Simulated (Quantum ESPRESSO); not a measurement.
## MgO (Periclase): modes at Γ and the response to a field

Aim: the zone-centre modes of MgO (Periclase).

Program: Quantum ESPRESSO 7.5. Level of theory: DFT PBEsol, scalar-relativistic, plane waves, PseudoDojo norm-conserving pseudopotentials. Results are calculated unless marked as measured.

The experiments to compare with:

“Fully strained epitaxial Ti1-xMgxN(001) layers” (2019, arxiv:1901.10525) reports for MgO, rock salt, by XRD reciprocal space map, 113 reflection (commercial single-crystal MgO(001) substrate): lattice constant a (cubic lattice constant of substrate) 4.212 ± 0.001 Å.

“Infrared Optical Properties of Ferropericlase (Mg1-xFexO): Experiment and Theory” (2007, arxiv:0704.2267) reports for MgO, rocksalt, by infrared reflectance, oscillator fit (wedged single crystal slab, 295 K): ε∞ (high-frequency dielectric constant) 2.95 ± 0.1; infrared mode (TO phonon at Gamma (T1u)) 396.5 cm⁻¹.

The database entry behind the starting cell differs from later determinations by our own check (about 0.1 % long), so it need not match the best structure at ambient conditions.

## (1) The structure

The structure is cubic, space group Fm-3m (No. 225). Conventional cell: a = 4.217 Å, b = 4.217 Å, c = 4.217 Å, α = 90.00°, β = 90.00°, γ = 90.00°. Nearest to Mg lie 6 O at 2.11 Å. Nearest to O lie 6 Mg at 2.11 Å. Farther neighbours and most contacts between anions are not listed.

As a file:

```cif
data_structure
_symmetry_space_group_name_H-M 'Fm-3m'
_symmetry_Int_Tables_number 225
_cell_length_a 4.2170
_cell_length_b 4.2170
_cell_length_c 4.2170
_cell_angle_alpha 90.000
_cell_angle_beta 90.000
_cell_angle_gamma 90.000
_cell_volume 74.99
loop_
_atom_site_label
_atom_site_type_symbol
_atom_site_symmetry_multiplicity
_atom_site_Wyckoff_symbol
_atom_site_fract_x
_atom_site_fract_y
_atom_site_fract_z
_atom_site_occupancy
Mg1 Mg 4 a 0.00000 0.00000 0.00000 1
O1 O 4 b 0.00000 0.50000 0.00000 1
```

## (2) A probe with smearing

A cheap run with smearing and empty bands tells whether the crystal has a gap, which decides between fixed occupations and smearing later on.

probe.in reads:

```
&CONTROL
  calculation = 'scf'
  prefix      = 'x'
  outdir      = './tmp'
  pseudo_dir  = './pseudo'
  tprnfor     = .true.
  tstress     = .true.
  verbosity   = 'high'
/
&SYSTEM
  ibrav       = 0
  nat         = 2
  ntyp        = 2
  ecutwfc     = 92.0
  occupations = 'smearing'
  smearing    = 'gaussian'
  degauss     = 0.01
/
&ELECTRONS
  conv_thr         = 1.0d-07
  mixing_beta      = 0.7
  electron_maxstep = 100
/
ATOMIC_SPECIES
 Mg     24.3050  Mg.upf
 O      15.9990  O.upf
CELL_PARAMETERS angstrom
    -2.108500000    0.000000000    2.108500000
     0.000000000    2.108500000    2.108500000
    -2.108500000    2.108500000    0.000000000
ATOMIC_POSITIONS crystal
 Mg     0.000000000   0.000000000   0.000000000
 O      0.500000000   0.500000000   0.500000000
K_POINTS automatic
 8 8 8 0 0 0
```

Run with:

```bash
$ OMP_NUM_THREADS=1 mpirun -n 4 pw.x -nk 4 -in probe.in > probe.out
```

The program printed:

```text
[banners, grids, parts of the stress and lines that vanish by symmetry left out]
Program PWSCF v.7.5
     Message from routine setup:
     using ibrav=0 with symmetry is DISCOURAGED, use correct ibrav instead
[...]
kinetic-energy cutoff     =      92.0000  Ry
     charge density cutoff     =     368.0000  Ry
     scf convergence threshold =      1.0E-07
[...]
Exchange-correlation= PBESOL
                           (   1   4  10   8   0   0   0)
[...]
48 Sym. Ops., with inversion, found
[...]
(     0          1          0      )
                  (     0          0          1      )
[...]
(  0.0000000  1.0000000  0.0000000 )
                  ( -0.0000000 -0.0000000  1.0000000 )
[...]
(     1          0         -1      )
                  (     0          0         -1      )
[...]
( -0.0000000 -1.0000000 -0.0000000 )
[...]
(     0          1         -1      )
                  (     0          1          0      )
[...]
( -1.0000000  0.0000000  0.0000000 )
                  (  0.0000000  1.0000000 -0.0000000 )
[...]
number of k points=    29  Gaussian smearing, width (Ry)=  0.0100
[...]
End of self-consistent calculation
[...]
the Fermi energy is    10.5171 ev
!    total energy              =    -151.82421674 Ry
[...]
convergence has been achieved in   7 iterations
[...]
atom    1 type  1   force =     0.00000000    0.00000000   -0.00000000
     atom    2 type  2   force =     0.00000000   -0.00000000    0.00000000
[...]
Total force =     0.000000     Total SCF correction =     0.000000
[...]
total   stress  (Ry/bohr**3)                   (kbar)     P=       -3.66
[...]
XML data file, charge density, pseudopotentials, collected wavefunctions

   JOB DONE.
```

It took 2.9 s on 4 MPI ranks of Arm Neoverse V2, shared host; 11 s of CPU time.

Read from the output:

```yaml
volume_per_atom: 9.374 Å³
pressure: -0.3660 GPa
gap_on_the_k_mesh: 4.630 eV
```

A gap of 4.6 eV opens on this mesh, so the crystal is taken as an insulator; the start stands at -0.37 GPa.

## (3) Relaxing the cell and atoms

The relaxation runs at a cutoff a fifth above that of the response, since stress converges more slowly with the basis than frequencies do. Forces and stress are brought to rest with tight thresholds.

relax.in reads:

```
&CONTROL
  calculation   = 'vc-relax'
  prefix        = 'x'
  outdir        = './tmp'
  pseudo_dir    = './pseudo'
  tprnfor       = .true.
  tstress       = .true.
  forc_conv_thr = 2.0d-05
  etot_conv_thr = 1.0d-07
  nstep         = 40
/
&SYSTEM
  ibrav       = 0
  nat         = 2
  ntyp        = 2
  ecutwfc     = 110
  occupations = 'fixed'
  nbnd        = 10
/
&ELECTRONS
  conv_thr         = 1.0d-11
  mixing_beta      = 0.7
  electron_maxstep = 100
/
&IONS
/
&CELL
  press_conv_thr = 0.2
/
ATOMIC_SPECIES
 Mg     24.3050  Mg.upf
 O      15.9990  O.upf
CELL_PARAMETERS angstrom
    -2.108500000    0.000000000    2.108500000
     0.000000000    2.108500000    2.108500000
    -2.108500000    2.108500000    0.000000000
ATOMIC_POSITIONS crystal
 Mg     0.000000000   0.000000000   0.000000000
 O      0.500000000   0.500000000   0.500000000
K_POINTS automatic
 8 8 8 0 0 0
```

Run with:

```bash
$ OMP_NUM_THREADS=1 mpirun -n 4 pw.x -nk 4 -in relax.in > relax.out
```

The program printed:

```text
[banners, grids, parts of the stress and lines that vanish by symmetry left out]
[banner, memory and clock lines left out]
Program PWSCF v.7.5

[...]
kinetic-energy cutoff     =     110.0000  Ry
     charge density cutoff     =     440.0000  Ry
     scf convergence threshold =      1.0E-11
[...]
energy convergence thresh.=      1.0E-07
     force convergence thresh. =      2.0E-05
     press convergence thresh. =      2.0E-01
     Exchange-correlation= PBESOL
                           (   1   4  10   8   0   0   0)
[...]
48 Sym. Ops., with inversion, found
[...]
number of k points=    29
[...]
End of self-consistent calculation
[...]
highest occupied, lowest unoccupied level (ev):     7.8930   12.5235
!    total energy              =    -151.82424338 Ry
[...]
convergence has been achieved in  10 iterations
[...]
atom    1 type  1   force =    -0.00000000    0.00000000   -0.00000000
     atom    2 type  2   force =     0.00000000    0.00000000   -0.00000000
     Total force =     0.000000     Total SCF correction =     0.000000
[...]
total   stress  (Ry/bohr**3)                   (kbar)     P=       -3.27
[...]
number of bfgs steps    =   0
[...]
CELL_PARAMETERS (angstrom)
[...]
ATOMIC_POSITIONS (crystal)
Mg              -0.0000000000       -0.0000000000        0.0000000000
O                0.5000000000        0.5000000000        0.5000000000
[...]
New effective cutoffs (rho, wfc):  440.00  110.11
[...]
End of self-consistent calculation
[...]
highest occupied, lowest unoccupied level (ev):     7.9134   12.5601
!    total energy              =    -151.82424620 Ry
[...]
convergence has been achieved in   5 iterations
[...]
atom    1 type  1   force =     0.00000000   -0.00000000    0.00000000
     atom    2 type  2   force =     0.00000000    0.00000000    0.00000000
     Total force =     0.000000     Total SCF correction =     0.000000
[...]
total   stress  (Ry/bohr**3)                   (kbar)     P=       -0.66
[...]
number of bfgs steps    =   1
[...]
CELL_PARAMETERS (angstrom)
[...]
ATOMIC_POSITIONS (crystal)
Mg              -0.0000000000        0.0000000000       -0.0000000000
O                0.5000000000        0.5000000000        0.5000000000
[...]
New effective cutoffs (rho, wfc):  440.13  110.14
[...]
End of self-consistent calculation
[...]
highest occupied, lowest unoccupied level (ev):     7.9186   12.5693
!    total energy              =    -151.82424632 Ry
[...]
convergence has been achieved in   5 iterations
[...]
atom    1 type  1   force =     0.00000000    0.00000000    0.00000000
     atom    2 type  2   force =    -0.00000000   -0.00000000   -0.00000000
     Total force =     0.000000     Total SCF correction =     0.000000
[...]
total   stress  (Ry/bohr**3)                   (kbar)     P=        0.00
[...]
number of bfgs steps    =   2
[...]
small trust_radius: resetting bfgs history
[...]
CELL_PARAMETERS (angstrom)
[...]
ATOMIC_POSITIONS (crystal)
Mg              -0.0000000000        0.0000000000       -0.0000000000
O                0.5000000000        0.5000000000        0.5000000000
[...]
New effective cutoffs (rho, wfc):  440.13  110.14
[...]
End of self-consistent calculation
[...]
highest occupied, lowest unoccupied level (ev):     7.9186   12.5693
!    total energy              =    -151.82424632 Ry
[...]
convergence has been achieved in   1 iterations
[...]
atom    1 type  1   force =    -0.00000000    0.00000000   -0.00000000
     atom    2 type  2   force =     0.00000000   -0.00000000   -0.00000000
     Total force =     0.000000     Total SCF correction =     0.000000
[...]
total   stress  (Ry/bohr**3)                   (kbar)     P=        0.00
[...]
bfgs converged in   4 scf cycles and   3 bfgs steps
[...]
End of BFGS Geometry Optimization
     Final enthalpy           =    -151.8242463183 Ry
     File ./tmp/x.bfgs deleted, as requested
[...]
CELL_PARAMETERS (angstrom)
[...]
ATOMIC_POSITIONS (crystal)
Mg              -0.0000000000        0.0000000000       -0.0000000000
O                0.5000000000        0.5000000000        0.5000000000
[...]
Final scf calculation at the relaxed structure.
[...]
kinetic-energy cutoff     =     110.0000  Ry
     charge density cutoff     =     440.0000  Ry
     scf convergence threshold =      1.0E-13
[...]
press convergence thresh. =      2.0E-01
     Exchange-correlation= PBESOL
                           (   1   4  10   8   0   0   0)
[...]
48 Sym. Ops., with inversion, found
[...]
number of k points=    29
[...]
End of self-consistent calculation
[...]
highest occupied, lowest unoccupied level (ev):     7.9186   12.5693
!    total energy              =    -151.82424626 Ry
[...]
convergence has been achieved in  13 iterations
[...]
atom    1 type  1   force =     0.00000000    0.00000000    0.00000000
     atom    2 type  2   force =    -0.00000000   -0.00000000   -0.00000000
     Total force =     0.000000     Total SCF correction =     0.000000
[...]
total   stress  (Ry/bohr**3)                   (kbar)     P=        0.00
[...]
XML data file, charge density, pseudopotentials, collected wavefunctions
```

Elapsed: 13 s, on 4 MPI ranks.

Little changed from the start: no atom moved by 0.005 Å and no cell edge by 0.1 %.

The last row of the table of steps is pw.x's closing run on a basis chosen anew for the final cell, so its energy can jump.

This step gave:

```
volume per atom   : 9.354 Å³
pressure          : 0 GPa
gap on the k-mesh : 4.651 eV
```

The volume changes by -0.2 % from the cell with which this run began.

## (4) Self-consistent run for the response

Perturbation theory inherits every error of the wavefunctions, so the threshold is set near the limit of the arithmetic. With a gap, occupations are fixed, which also allows the response to an electric field.

scf.in reads:

```
&CONTROL
  calculation = 'scf'
  prefix      = 'x'
  outdir      = './tmp'
  pseudo_dir  = './pseudo'
  tprnfor     = .true.
  tstress     = .true.
/
&SYSTEM
  ibrav       = 0
  nat         = 2
  ntyp        = 2
  ecutwfc     = 92.0
  occupations = 'fixed'
  nbnd        = 10
/
&ELECTRONS
  conv_thr         = 1.0d-12
  mixing_beta      = 0.7
  electron_maxstep = 100
/
ATOMIC_SPECIES
 Mg     24.3050  Mg.upf
 O      15.9990  O.upf
CELL_PARAMETERS angstrom
    -2.107033629    0.000000000    2.107033629
     0.000000000    2.107033629    2.107033629
    -2.107033629    2.107033629    0.000000000
ATOMIC_POSITIONS crystal
 Mg     0.000000000   0.000000000   0.000000000
 O      0.500000000   0.500000000   0.500000000
K_POINTS automatic
 8 8 8 0 0 0
```

Run with:

```bash
$ OMP_NUM_THREADS=1 mpirun -n 4 pw.x -nk 4 -in scf.in > scf.out
```

The program printed:

```text
[banners, grids, parts of the stress and lines that vanish by symmetry left out]
[banner, memory and clock lines left out]
Program PWSCF v.7.5

[...]
kinetic-energy cutoff     =      92.0000  Ry
     charge density cutoff     =     368.0000  Ry
     scf convergence threshold =      1.0E-12
[...]
Exchange-correlation= PBESOL
                           (   1   4  10   8   0   0   0)
[...]
48 Sym. Ops., with inversion, found
[...]
number of k points=    29
[...]
End of self-consistent calculation
[...]
highest occupied, lowest unoccupied level (ev):     7.9186   12.5694
!    total energy              =    -151.82421949 Ry
[...]
convergence has been achieved in  12 iterations
[...]
atom    1 type  1   force =    -0.00000000    0.00000000   -0.00000000
     atom    2 type  2   force =     0.00000000   -0.00000000    0.00000000
     Total force =     0.000000     Total SCF correction =     0.000000
[...]
total   stress  (Ry/bohr**3)                   (kbar)     P=       -0.14
[...]
XML data file, charge density, pseudopotentials, collected wavefunctions
```

The job ended after 3.6 s (4 MPI ranks; 14 s of CPU time).

Numbers from this step:

| Property | Result |
| --- | --- |
| pressure | -0.01400 GPa |

The cell stands at -0.014 GPa, close enough for phonons.

(Part 1 of 3 ends here.)

[Host names and launcher messages were left out of these logs when they were recorded.]

[Logs are printed without paths, hosts, clocks, repeated set-up lines and the standing remarks that a program may print on its own settings, such as how far it seeks lower states.]

[Hosts, paths, dates, database ids (printed as entryN), source tags and the programs' standing remarks are cut or masked in the printed files.]
